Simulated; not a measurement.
# Angle-resolved view of bilayer T-GeI2

How far below the vacuum do the levels of bilayer T-GeI2 lie, and where along the normal do they sit? Spin–orbit coupling is left out of the bands unless a step names it.

Main program and level: unnamed code; DFT, PBEsol, plane-wave PAW, default files, scalar-relativistic.

### 1. The starting structure

The cell holds 6 atoms: 4 I and 2 Ge. Cell: a = 4.130 Å, b = 4.130 Å, c = 25.185 Å, α = 90.0°, β = 90.0°, γ = 120.0°. It derives from GeI2. How the cell was made: sheets cut from a layered crystal; 2 sheets; fields of 0 to 0.4 V/Å follow. Regions: L1, 1 atom (1 I); L2, 1 atom (1 Ge); L3, 1 atom (1 I); rest, 3 atoms (2 I and 1 Ge). Vacuum lies along c.

### 2. Relaxing the atoms

The cut or typed positions aren't at rest, and spectra shift with geometry, so the relaxation comes first. A dispersion term is on, which sets the spacing of the sheets.

Input file input.yaml:

```yaml
crystal:
  lattice:
    - [4.13, 0.0, 0.0]
    - [-2.065, 3.576684918, 0.0]
    - [0.0, 0.0, 25.185]
  atoms:
    - { symbol: I, position: [0.333333333, 0.666666667, 0.702203693] }
    - { symbol: Ge, position: [0.0, 0.0, 0.634802462] }
    - { symbol: I, position: [0.666666667, 0.333333333, 0.567401231] }
    - { symbol: I, position: [0.333333333, 0.666666667, 0.432598769] }
    - { symbol: Ge, position: [0.0, 0.0, 0.365197538] }
    - { symbol: I, position: [0.666666667, 0.333333333, 0.297796307] }
kpoints:
  mp_grid: { grid: [6, 6, 1] }
scf:
  occupations: { method: fermi_dirac, width: 0.02 }
  n_extra_bands: 8
hamiltonian:
  xc: pbesol
  pseudopotentials: { kind: paw }
  dispersion: d3bj
output:
  forces: true
  write_potential: true
  volumetric_format: []
relax:
  f_tol: 0.03
  max_steps: 45
```

On the command line:

```console
dft run input.yaml --threads 4 --pin off --max-ram 11264MiB --backend cpu --events-out ev --progress --plain --runs-dir out
```

Numbers of over 12 decimals in the logs are rounded to 6 here.

What it wrote:

```text
scf.n_extra_bands = 8 over 48 filled bands (N_el = 96.0): the run solves 56 bands
Engine: dft, aarch64-unknown-linux-gnu
Pseudopotentials: kind: paw
Pseudopotential: I, paw, valence charge 17, recommended cutoff 420 eV (normal), I.paw
Pseudopotential: Ge, paw, valence charge 14, recommended cutoff 420 eV (normal), Ge.paw
Functional definition: PBEsol
  exchange = pbesol_x
  correlation = pbesol_c
Crystal: 6 atoms, lattice volume = 372.025 Å³
Basis set: ecut = 420 eV, 7189 PW (Γ), exchange–correlation on 60×60×360 points (8 copies of the dense FFT grid, shifted against one another)
Bands: 56, of which v1, the nominal top of the filled ones, is band 48 counted from 1 (47 counted from 0)
Symmetry: 12 space group operations
Space group: P-3m1 (ITA 164), of the structure as read, at distance tolerance 7.2e-5 Å
k-points: 7 of 36
Non-local potential: I, projectors of the file, l = 0: 2, l = 1: 2, l = 2: 2, l = 3: 2
Non-local potential: Ge, projectors of the file, l = 0: 2, l = 1: 2, l = 2: 3, l = 3: 1
PAW form: soft (Blöchl's): semilocal exchange-correlation on the pseudo side does not see the compensation charge
PAW frozen core: I, regenerated for the run's functional, and the local potential with it (the file was generated under x = pbe(κ = 0.804, μ = 0.219515), c = pbe(β = 0.066725))
PAW frozen core: Ge, regenerated for the run's functional, and the local potential with it (the file was generated under x = pbe(κ = 0.804, μ = 0.219515), c = pbe(β = 0.066725))
PAW one-centre angular grid: I, 590 points (default); XC on 64 Gauss nodes
PAW one-centre angular grid: Ge, 590 points (default); XC on 64 Gauss nodes
Initial density: superposition of atomic densities (neutral atoms: chi_scale 0, normalization atom), corrected by the library's trained network
Initial wavefunctions: pseudopotential atomic-orbital guess
Functional: x = pbesol(κ = 0.804, μ = 0.123457), c = pbesol(β = 0.046)
SCF iter   1: F=—  HF=-38239.526371 eV  |F-HF|=—  |Δ(HF+E_count)|=         —  Δρ=1.39e-3  dr2=1.46e-2  ethr=1.77e-3  ⟨swp⟩=12.1  Hψ=1812  notcnv=0
preconditioner: auto → Resta (q_TF=auto, 2.177 Å⁻¹)  ε∞=2.7  [insulator: Δε(μ)=1.871 eV  Ē_g=8.865 eV  σ=0.020 eV  W_gap=1.00  n_scr=82 (ndim 8)  ℏωp=11.6 eV  f_vac=0.474  D(μ)=0.00/eV (n_scr^D=0)  ε∞_Penn≈2.7  vacuum switching on, ρ_ref=5.7e-3 e/Å³]
SCF iter   2: F=—  HF=-38239.520795 eV  |F-HF|=—  |Δ(HF+E_count)|=   5.58e-3  Δρ=7.94e-4  dr2=3.59e-3  ethr=1.52e-5  ⟨swp⟩=3.0  Hψ=725  notcnv=0  defer=15
SCF iter   3: F=—  HF=-38239.521744 eV  |F-HF|=—  |Δ(HF+E_count)|=   9.48e-4  Δρ=3.90e-4  dr2=6.12e-3  ethr=3.74e-6  ⟨swp⟩=2.7  Hψ=652  notcnv=0  defer=15
SCF iter   4: F=—  HF=-38239.521277 eV  |F-HF|=—  |Δ(HF+E_count)|=   4.67e-4  Δρ=1.85e-4  dr2=2.58e-4  ethr=3.74e-6  ⟨swp⟩=2.0  Hψ=480  notcnv=0  defer=15
SCF iter   5: F=—  HF=-38239.521582 eV  |F-HF|=—  |Δ(HF+E_count)|=   3.05e-4  Δρ=1.50e-4  dr2=2.09e-4  ethr=2.69e-7  ⟨swp⟩=2.1  Hψ=714  notcnv=0  defer=15
SCF iter   6: F=-38239.521515 eV  HF=-38239.521526 eV  |F-HF|=1.09e-5  |Δ(HF+E_count)|=   5.58e-5  Δρ=4.10e-5  dr2=1.78e-5  ethr=2.34e-8  ⟨swp⟩=9.9  Hψ=3142  notcnv=0
SCF 1 converged in 6 iterations: F = -38239.521515 eV  dr2 = 1.78e-5
  greatest PAW one-centre occupation: 0.999 electrons in one spin orbital (limit 2), on the I atom at site 3 (counted from 0), in its partial waves of l = 2
relax step   1: F+E_penalty+E_count = -38239.52151524 eV  Δ(F+E_penalty+E_count) = +0.000e0 eV  max|allowed force component| = 3.242e-1 eV/Å  Δτ_max = 0.0000 Å  (6 SCF iters, dr2 threshold 2.25e-5 eV, accepted)
Initial density: handed on by an earlier stage of this run
Initial wavefunctions: those handed on with the density
iter 1 solved again at ethr=4.91e-5 eV; its pass at ethr=3.10e-3 eV (dr2=4.71e-2 eV) is discarded
SCF iter   1: F=—  HF=-38239.550316 eV  |F-HF|=—  |Δ(HF+E_count)|=         —  Δρ=3.17e-3  dr2=3.04e-2  ethr=4.91e-5  ⟨swp⟩=2.0  Hψ=1550  notcnv=0  defer=14
preconditioner: auto → Resta (q_TF=auto, 2.177 Å⁻¹)  ε∞=2.7  [insulator: Δε(μ)=2.013 eV  Ē_g=8.739 eV  σ=0.020 eV  W_gap=1.00  n_scr=82 (ndim 8)  ℏωp=11.6 eV  f_vac=0.473  D(μ)=0.00/eV (n_scr^D=0)  ε∞_Penn≈2.7  vacuum switching on, ρ_ref=5.5e-3 e/Å³]
SCF iter   2: F=—  HF=-38239.545732 eV  |F-HF|=—  |Δ(HF+E_count)|=   4.58e-3  Δρ=1.59e-3  dr2=4.50e-3  ethr=3.17e-5  ⟨swp⟩=3.0  Hψ=521  notcnv=0  defer=14
SCF iter   3: F=—  HF=-38239.545989 eV  |F-HF|=—  |Δ(HF+E_count)|=   2.57e-4  Δρ=5.24e-4  dr2=1.70e-3  ethr=4.68e-6  ⟨swp⟩=2.9  Hψ=715  notcnv=0  defer=14
SCF iter   4: F=—  HF=-38239.546069 eV  |F-HF|=—  |Δ(HF+E_count)|=   8.03e-5  Δρ=2.59e-4  dr2=1.35e-3  ethr=1.77e-6  ⟨swp⟩=2.0  Hψ=484  notcnv=0  defer=14
SCF iter   5: F=—  HF=-38239.545964 eV  |F-HF|=—  |Δ(HF+E_count)|=   1.05e-4  Δρ=7.89e-5  dr2=2.04e-5  ethr=1.40e-6  ⟨swp⟩=1.6  Hψ=409  notcnv=0  defer=14
SCF iter   6: F=-38239.545972 eV  HF=-38239.545971 eV  |F-HF|=8.05e-7  |Δ(HF+E_count)|=   7.27e-6  Δρ=2.42e-5  dr2=1.53e-6  ethr=6.84e-9  ⟨swp⟩=11.0  Hψ=3379  notcnv=0
SCF 2 converged in 6 iterations: F = -38239.545972 eV  dr2 = 1.53e-6
relax step   2: F+E_penalty+E_count = -38239.54597212 eV  Δ(F+E_penalty+E_count) = -2.446e-2 eV  max|allowed force component| = 2.330e-1 eV/Å  Δτ_max = 0.1939 Å  (6 SCF iters, dr2 threshold 6.57e-6 eV, accepted)
SCF iter   1: F=—  HF=-38239.562462 eV  |F-HF|=—  |Δ(HF+E_count)|=         —  Δρ=9.30e-4  dr2=4.55e-3  ethr=1.92e-5  ⟨swp⟩=6.0  Hψ=1155  notcnv=0  defer=14
preconditioner: auto → Resta (q_TF=auto, 2.177 Å⁻¹)  ε∞=2.7  [insulator: Δε(μ)=1.938 eV  Ē_g=8.783 eV  σ=0.020 eV  W_gap=1.00  n_scr=82 (ndim 8)  ℏωp=11.6 eV  f_vac=0.475  D(μ)=0.00/eV (n_scr^D=0)  ε∞_Penn≈2.7  vacuum switching on, ρ_ref=5.6e-3 e/Å³]
SCF iter   2: F=—  HF=-38239.561484 eV  |F-HF|=—  |Δ(HF+E_count)|=   9.78e-4  Δρ=4.25e-4  dr2=3.49e-4  ethr=4.74e-6  ⟨swp⟩=2.3  Hψ=568  notcnv=0  defer=14
SCF iter   3: F=—  HF=-38239.561444 eV  |F-HF|=—  |Δ(HF+E_count)|=   4.03e-5  Δρ=1.85e-4  dr2=7.62e-5  ethr=3.63e-7  ⟨swp⟩=2.4  Hψ=648  notcnv=0  defer=14
SCF iter   4: F=—  HF=-38239.561438 eV  |F-HF|=—  |Δ(HF+E_count)|=   5.92e-6  Δρ=4.25e-5  dr2=4.84e-5  ethr=7.94e-8  ⟨swp⟩=2.0  Hψ=480  notcnv=0  defer=14
SCF iter   5: F=—  HF=-38239.561434 eV  |F-HF|=—  |Δ(HF+E_count)|=   4.41e-6  Δρ=1.68e-5  dr2=4.98e-6  ethr=5.04e-8  ⟨swp⟩=1.9  Hψ=427  notcnv=0  defer=14
SCF iter   6: F=-38239.561434 eV  HF=-38239.561434 eV  |F-HF|=1.78e-7  |Δ(HF+E_count)|=   8.22e-8  Δρ=7.96e-6  dr2=2.72e-7  ethr=3.53e-9  ⟨swp⟩=9.9  Hψ=2653  notcnv=0
SCF 3 converged in 6 iterations: F = -38239.561434 eV  dr2 = 2.72e-7
relax step   3: F+E_penalty+E_count = -38239.56143409 eV  Δ(F+E_penalty+E_count) = -1.546e-2 eV  max|allowed force component| = 1.068e-2 eV/Å  Δτ_max = 0.0485 Å  (6 SCF iters, dr2 threshold 3.39e-6 eV, accepted)
iter 1 solved again at ethr=2.82e-10 eV; its pass at ethr=3.10e-3 eV (dr2=2.71e-7 eV) is discarded
SCF iter   1: F=—  HF=-38239.561431 eV  |F-HF|=—  |Δ(HF+E_count)|=         —  Δρ=7.96e-6  dr2=2.71e-7  ethr=2.82e-10  ⟨swp⟩=1.0  Hψ=966  notcnv=0  defer=14
preconditioner: auto → Resta (q_TF=auto, 2.177 Å⁻¹)  ε∞=2.7  [insulator: Δε(μ)=1.947 eV  Ē_g=8.790 eV  σ=0.020 eV  W_gap=1.00  n_scr=82 (ndim 8)  ℏωp=11.6 eV  f_vac=0.475  D(μ)=0.00/eV (n_scr^D=0)  ε∞_Penn≈2.7  vacuum switching on, ρ_ref=5.6e-3 e/Å³]
SCF iter   2: F=—  HF=-38239.561434 eV  |F-HF|=—  |Δ(HF+E_count)|=   2.67e-6  Δρ=4.72e-6  dr2=1.24e-7  ethr=2.82e-10  ⟨swp⟩=2.0  Hψ=508  notcnv=0  defer=14
SCF iter   3: F=-38239.561434 eV  HF=-38239.561434 eV  |F-HF|=2.37e-8  |Δ(HF+E_count)|=   8.65e-8  Δρ=2.41e-6  dr2=9.93e-8  ethr=1.04e-10  ⟨swp⟩=8.3  Hψ=2246  notcnv=0
SCF 4 converged in 3 iterations: F = -38239.561434 eV  dr2 = 9.93e-8
relax step   4: F+E_penalty+E_count = -38239.56143409 eV  Δ(F+E_penalty+E_count) = -1.703e-9 eV  max|allowed force component| = 1.069e-2 eV/Å  Δτ_max = 0.0000 Å  (3 SCF iters, accepted)
NSCF: frozen V_eff on 7 k-points
the band table was solved once a step of the walk had ended and its energy, with any forces and stress, was formed, with the checks that follow a solve (2170 applications of the Hamiltonian). They found nothing against the state; the energy, forces and stress were not computed again (output.eigenvalues in the input reference)
SCF converged after 3 iterations
Free energy (F): -38239.561434 eV
Harris-Foulkes:  -38239.561434 eV  (|F-HF|=2.37e-8)
Internal energy: -38239.561434 eV  (E = F + TS)
E sigma→0 (E₀):  -38239.561434 eV
Fermi energy:    1.947232 eV
--- Per-component energies (eV) ---
  E_band       = -2354.280469
  E_kinetic    = 975.340946
  E_local      = -71817.099923  (includes V_loc(G=0)·N_el)
  E_nonlocal   = 471.270654
  E_hartree    = 35461.393178
  E_xc         = -657.818563
  E_vxc        = -641.466110  (∫ρ·V_xc dr)
  E_paw        = -22888.458745  (= ΣΔE_a)
  E_vpaw       = -2265.078627  (= ΣTr[D̂ρ^β])
  E_aug_tail   = 0.000618  (compensation charges beyond the density's cutoff)
  E_ewald      = 20213.811597
  E_disp       = -1.485636  (pairwise vdW)
  E_core_change = 3.484441  (= ΣΔE_core)
  E_smearing   = -0.000000  (= −TS)
  E_closure    = 0.000000  (closes the sum)
  Σ components = -38239.561434   (vs F -38239.561434, Δ=0.00e0)
--- Forces (eV/Å), atoms counted from 1 ---
  atom   1  I      0.00000000     0.00000000    -0.00913295
  atom   2  Ge     0.00000000    -0.00000000    -0.00621111
  atom   3  I      0.00000000    -0.00000000     0.01068886
  atom   4  I      0.00000000     0.00000000    -0.01068886
  atom   5  Ge     0.00000000     0.00000000     0.00621111
  atom   6  I      0.00000000    -0.00000000     0.00913295
  max |Σ_I F_I| component: 1.16e-18 eV/Å
--- Band table (eV; the first three rows and the last of 7) ---
  k-point 0: bands = [... 44 lower, -0.0300, -0.0300, 0.0655, 0.8576, 2.9025, 3.0751, 3.4756, 3.4756, ... 4 higher]
  k-point 1: bands = [... 44 lower, -0.1214, 0.0425, 0.7488, 0.9561, 3.2476, 3.5695, 3.7997, 3.9590, ... 4 higher]
  k-point 2: bands = [... 44 lower, -0.3671, -0.1362, 0.0111, 0.3547, 3.5438, 3.8951, 4.1517, 4.2439, ... 4 higher]
  k-point 6: bands = [... 44 lower, -0.5446, -0.5446, 0.1371, 0.6305, 4.0216, 4.0216, 4.6760, 4.7449, ... 4 higher]
--- Relaxed structure (4 steps of the walk, 4 accepted, 0 SCFs on fresh bases) ---
  F+E_penalty+E_count = -38239.56143409 eV   max|allowed force component| = 1.069e-2 eV/Å
  atoms:
    - { symbol: I, position: [0.333333, 0.666667, 0.700401] }
    - { symbol: Ge, position: [0, 0, 0.631021] }
    - { symbol: I, position: [0.666667, 0.333333, 0.561631] }
    - { symbol: I, position: [0.333333, 0.666667, 0.438369] }
    - { symbol: Ge, position: [0, 0, 0.368979] }
    - { symbol: I, position: [0.666667, 0.333333, 0.299599] }
```

The job ended after 8 s (4 threads of Arm Neoverse V1, shared host; peak memory 0.85 GiB; 29 s of CPU time).

Relaxation path:

```
step  energy less that of the first step (eV)  largest force component (eV/Å)
   1                                   0.0000                          0.3242
   2                                  -0.0245                          0.2330
   3                                  -0.0399                          0.0107
   4                                  -0.0399                          0.0107
```

Forces are held to the 12 operations that the run works with; a distortion that breaks them can't arise in this run.

The atoms that moved most (Å):

```csv
atom,dx,dy,dz,length
I4,0.000,0.000,0.145,0.145
I3,0.000,0.000,-0.145,0.145
Ge2,0.000,0.000,-0.095,0.095
Ge5,0.000,0.000,0.095,0.095
I6,0.000,0.000,0.045,0.045
I1,0.000,0.000,-0.045,0.045
```

The relaxed structure:

```xyz
6
Lattice="4.1300 0.0000 0.0000 -2.0650 3.5767 0.0000 0.0000 0.0000 25.1850" Properties=species:S:1:pos:R:3
I     0.0000    2.3845   17.6396
Ge    0.0000    0.0000   15.8923
I     2.0650    1.1922   14.1447
I     0.0000    2.3845   11.0403
Ge    0.0000    0.0000    9.2927
I     2.0650    1.1922    7.5454
```

This step gave:

```
free energy                                                         : -38239.5614 eV
Fermi energy                                                        : 1.947 eV
symmetry operations                                                 : 12
gap on the k-mesh                                                   : 1.946 eV
ionisation potential, upper face                                    : 5.555 eV
upper vacuum level less the lowest empty level (Kohn–Sham affinity) : 3.609 eV
ionisation potential, lower face                                    : 5.555 eV
```

The relaxation ends 6.7 meV an atom lower, with a largest force component of 0.011 eV/Å.

### 3. Bands by layer

The main run: bands along the zone's path, each state's share in the top and middle regions, the DOS and the planar potential.

Input file input.yaml:

```yaml
crystal:
  lattice:
    - [4.1300000002, 0.0, 0.0]
    - [-2.0650000001, 3.5766849178, 0.0]
    - [0.0, 0.0, 25.185]
  atoms:
    - { symbol: I, position: [0.3333333333, 0.6666666667, 0.7004005678] }
    - { symbol: Ge, position: [0.0, 0.0, 0.6310210216] }
    - { symbol: I, position: [0.6666666667, 0.3333333333, 0.5616307522] }
    - { symbol: I, position: [0.3333333333, 0.6666666667, 0.4383692478] }
    - { symbol: Ge, position: [0.0, 0.0, 0.3689789784] }
    - { symbol: I, position: [0.6666666667, 0.3333333333, 0.2995994322] }
kpoints:
  mp_grid: { grid: [6, 6, 1] }
scf:
  occupations: { method: fermi_dirac, width: 0.02 }
  n_extra_bands: 12
hamiltonian:
  xc: pbesol
  pseudopotentials: { kind: paw }
output:
  forces: true
  write_potential: true
  volumetric_format: []
  dos:
    projected: true
    de: 0.05
    e_range: [-30, 12]
    method: { smearing: { sigma: 0.12, scheme: gaussian } }
  eigenstates:
    kpoints:
      - [0.33333333, 0.33333333, 0.0]
      - [0.31666667, 0.31666667, 0.0]
      - [0.3, 0.3, 0.0]
      - [0.28333333, 0.28333333, 0.0]
      - [0.26666667, 0.26666667, 0.0]
      - [0.25, 0.25, 0.0]
      # [... 40 more points ...]
      - [0.36666667, 0.26666667, 0.0]
      - [0.35, 0.3, 0.0]
    e_range: [-8.0, 6.0]
    unfold:
      supercell_matrix: [[1, 0, 0], [0, 1, 0], [0, 0, 1]]
      layers:
        axis: 3
        edges: [0.140775, 0.403674, 0.403774, 0.596226, 0.596326, 0.859224]
```

What it wrote:

```text
[...]
Crystal: 6 atoms, lattice volume = 372.025 Å³
Basis set: ecut = 420 eV, 7189 PW (Γ), exchange–correlation on 60×60×360 points (8 copies of the dense FFT grid, shifted against one another)
Bands: 60, of which v1, the nominal top of the filled ones, is band 48 counted from 1 (47 counted from 0)
Symmetry: 12 space group operations
[...]
k-points: 7 of 36
[...]
SCF iter   1: F=—  HF=-38238.080202 eV  |F-HF|=—  |Δ(HF+E_count)|=         —  Δρ=1.28e-3  dr2=1.42e-2  ethr=1.77e-3  ⟨swp⟩=11.1  Hψ=1987  notcnv=0
[...]
SCF iter   8: F=-38238.075798 eV  HF=-38238.075798 eV  |F-HF|=3.84e-8  |Δ(HF+E_count)|=   7.92e-7  Δρ=3.21e-6  dr2=7.16e-8  ethr=1.04e-10  ⟨swp⟩=18.4  Hψ=3557  notcnv=0
SCF 1 converged in 8 iterations: F = -38238.075798 eV  dr2 = 7.16e-8
[...]
NSCF: frozen V_eff on 48 k-points
WARN: The input density's exchange-correlation potential varies sharply where the density is thin. Do not read a vacuum level from v_tot or v_xc, or from such a field of the output density. On a cell that repeats whose density bears no net charge and no dipole along the vacuum's axis use v_es (v_loc + v_h of the components); under efield.dipole_correction with no amplitude use v_es + v_field, which holds any external [...]
SCF converged after 8 iterations
Free energy (F): -38238.075798 eV
[...]
Internal energy: -38238.075798 eV  (E = F + TS)
E sigma→0 (E₀):  -38238.075798 eV
Fermi energy:    1.947191 eV
[...]
--- Forces (eV/Å), atoms counted from 1 ---
  atom   1  I      0.00000000    -0.00000000     0.05986510
  atom   2  Ge     0.00000000     0.00000000     0.03226449
  atom   3  I      0.00000000     0.00000000     0.03690734
  atom   4  I      0.00000000    -0.00000000    -0.03690734
  atom   5  Ge    -0.00000000    -0.00000000    -0.03226449
  atom   6  I      0.00000000     0.00000000    -0.05986510
  max |Σ_I F_I| component: 1.39e-17 eV/Å
--- Band table (eV; the first three rows and the last of 7) ---
  k-point 0: bands = [... 44 lower, -0.0301, -0.0301, 0.0654, 0.8575, 2.9025, 3.0751, 3.4756, 3.4756, ... 8 higher]
  k-point 1: bands = [... 44 lower, -0.1215, 0.0424, 0.7487, 0.9560, 3.2476, 3.5694, 3.7997, 3.9590, ... 8 higher]
  k-point 2: bands = [... 44 lower, -0.3672, -0.1363, 0.0110, 0.3546, 3.5438, 3.8951, 4.1517, 4.2439, ... 8 higher]
  k-point 6: bands = [... 44 lower, -0.5447, -0.5447, 0.1370, 0.6304, 4.0215, 4.0215, 4.6760, 4.7449, ... 8 higher]
```

Wall time 16 s (4 threads); peak memory 1.1 GiB.

This step gave:

```yaml
free_energy: -38238.0758 eV
gap_on_the_k_mesh: 1.947 eV
zero_of_energy: valence-band maximum
share_of_occupied_states_in_no_projected_shell: 0.0036 of the occupied states in the window
```

A(k,E), total over k along the path and E. Zero: valence-band maximum.

Ten even steps from '0' (0.0 eV⁻¹) to '9' (11.4 eV⁻¹), each cell a mean:
```
000000000000000000012222210000
122200000000000000001122111121
433444320000000011212122212334
222212333310000244544444454432
001112234575656522211112100000
000000000013332110000000000000
000000000000000000000000000000
000000000000000000000000000000
000000000000000000000000000000
111112223221112221100000000001
222111000001111001221110122222
001111124558986444344343210000
223212443355356521123333343222
222223222420002344432111112332
000121133111111122222343431000
123233321000000011111111123321
654333100000000000121000001356
011100000000000000001222222110
000000000000000000000000000000
000000000000000000000000000000
000000000000000000000000000000
000000000000000000000000000000
```
Columns: k along the path (Å⁻¹) from 0 to 2.40; rows upwards: E (eV) from -6.71 to 4.97.

A(k,E), top over k along the path and E. Zero: valence-band maximum.

Ten even steps from '0' (0.00 eV⁻¹) to '9' (3.57 eV⁻¹), each cell a mean:
```
000000000000000000012222210000
122200000000000000001122111121
444454320000000011222222223345
332223344410000355644554565533
001223245687877633221122110000
000000000023332210000000000000
000000000000000000000000000000
000000000000000000000000000000
000000000000000000000000000000
111112223221112221100000000001
222111000001121001221110122222
000111123558985433343333210000
223211343355356521123333333222
222233223520002345432111112332
000221134101110122222344431000
123333420000000011111111123321
654332100000000000121000001356
011100000000000000001222222110
000000000000000000000000000000
000000000000000000000000000000
000000000000000000000000000000
000000000000000000000000000000
```
Columns: k along the path (Å⁻¹) from 0 to 2.40; rows upwards: E (eV) from -6.71 to 4.97.

A(k,E), middle over k along the path and E. Zero: valence-band maximum.

Ten even steps from '0' (0.00 eV⁻¹) to '9' (4.25 eV⁻¹), each cell a mean:
```
000000000000000000012221210000
112100000000000000000112100111
322333210000000001111111112223
111111222200000232323333343221
000111122343334311111111100000
000000000012221100000000000000
000000000000000000000000000000
000000000000000000000000000000
000000000000000000000000000000
111112223221112221100000000001
222111000001111011121110122222
111122125668996555444443310000
233222453245346521123333344232
221222222420001244432111112222
000122123221112222222333321000
123222331000000012112222233321
654333200000000000221000001356
011100000000000000001222222211
000000000000000000000000000000
000000000000000000000000000000
000000000000000000000000000000
000000000000000000000000000000
```
Columns: k along the path (Å⁻¹) from 0 to 2.40; rows upwards: E (eV) from -6.71 to 4.97.

(Continued in part 2 of 4.)

[Logs are printed without paths, hosts, clocks, repeated set-up lines and the standing remarks that a program may print on its own settings, such as how far it seeks lower states.]

[Hosts, paths, dates, database ids (printed as entryN), source tags and the programs' standing remarks are cut or masked in the printed files.]

[Maps of the electrostatic potential energy from the program leave out the sawtooth potential of an applied field or a dipole correction, so their vacuum need not be flat; work functions include it.]
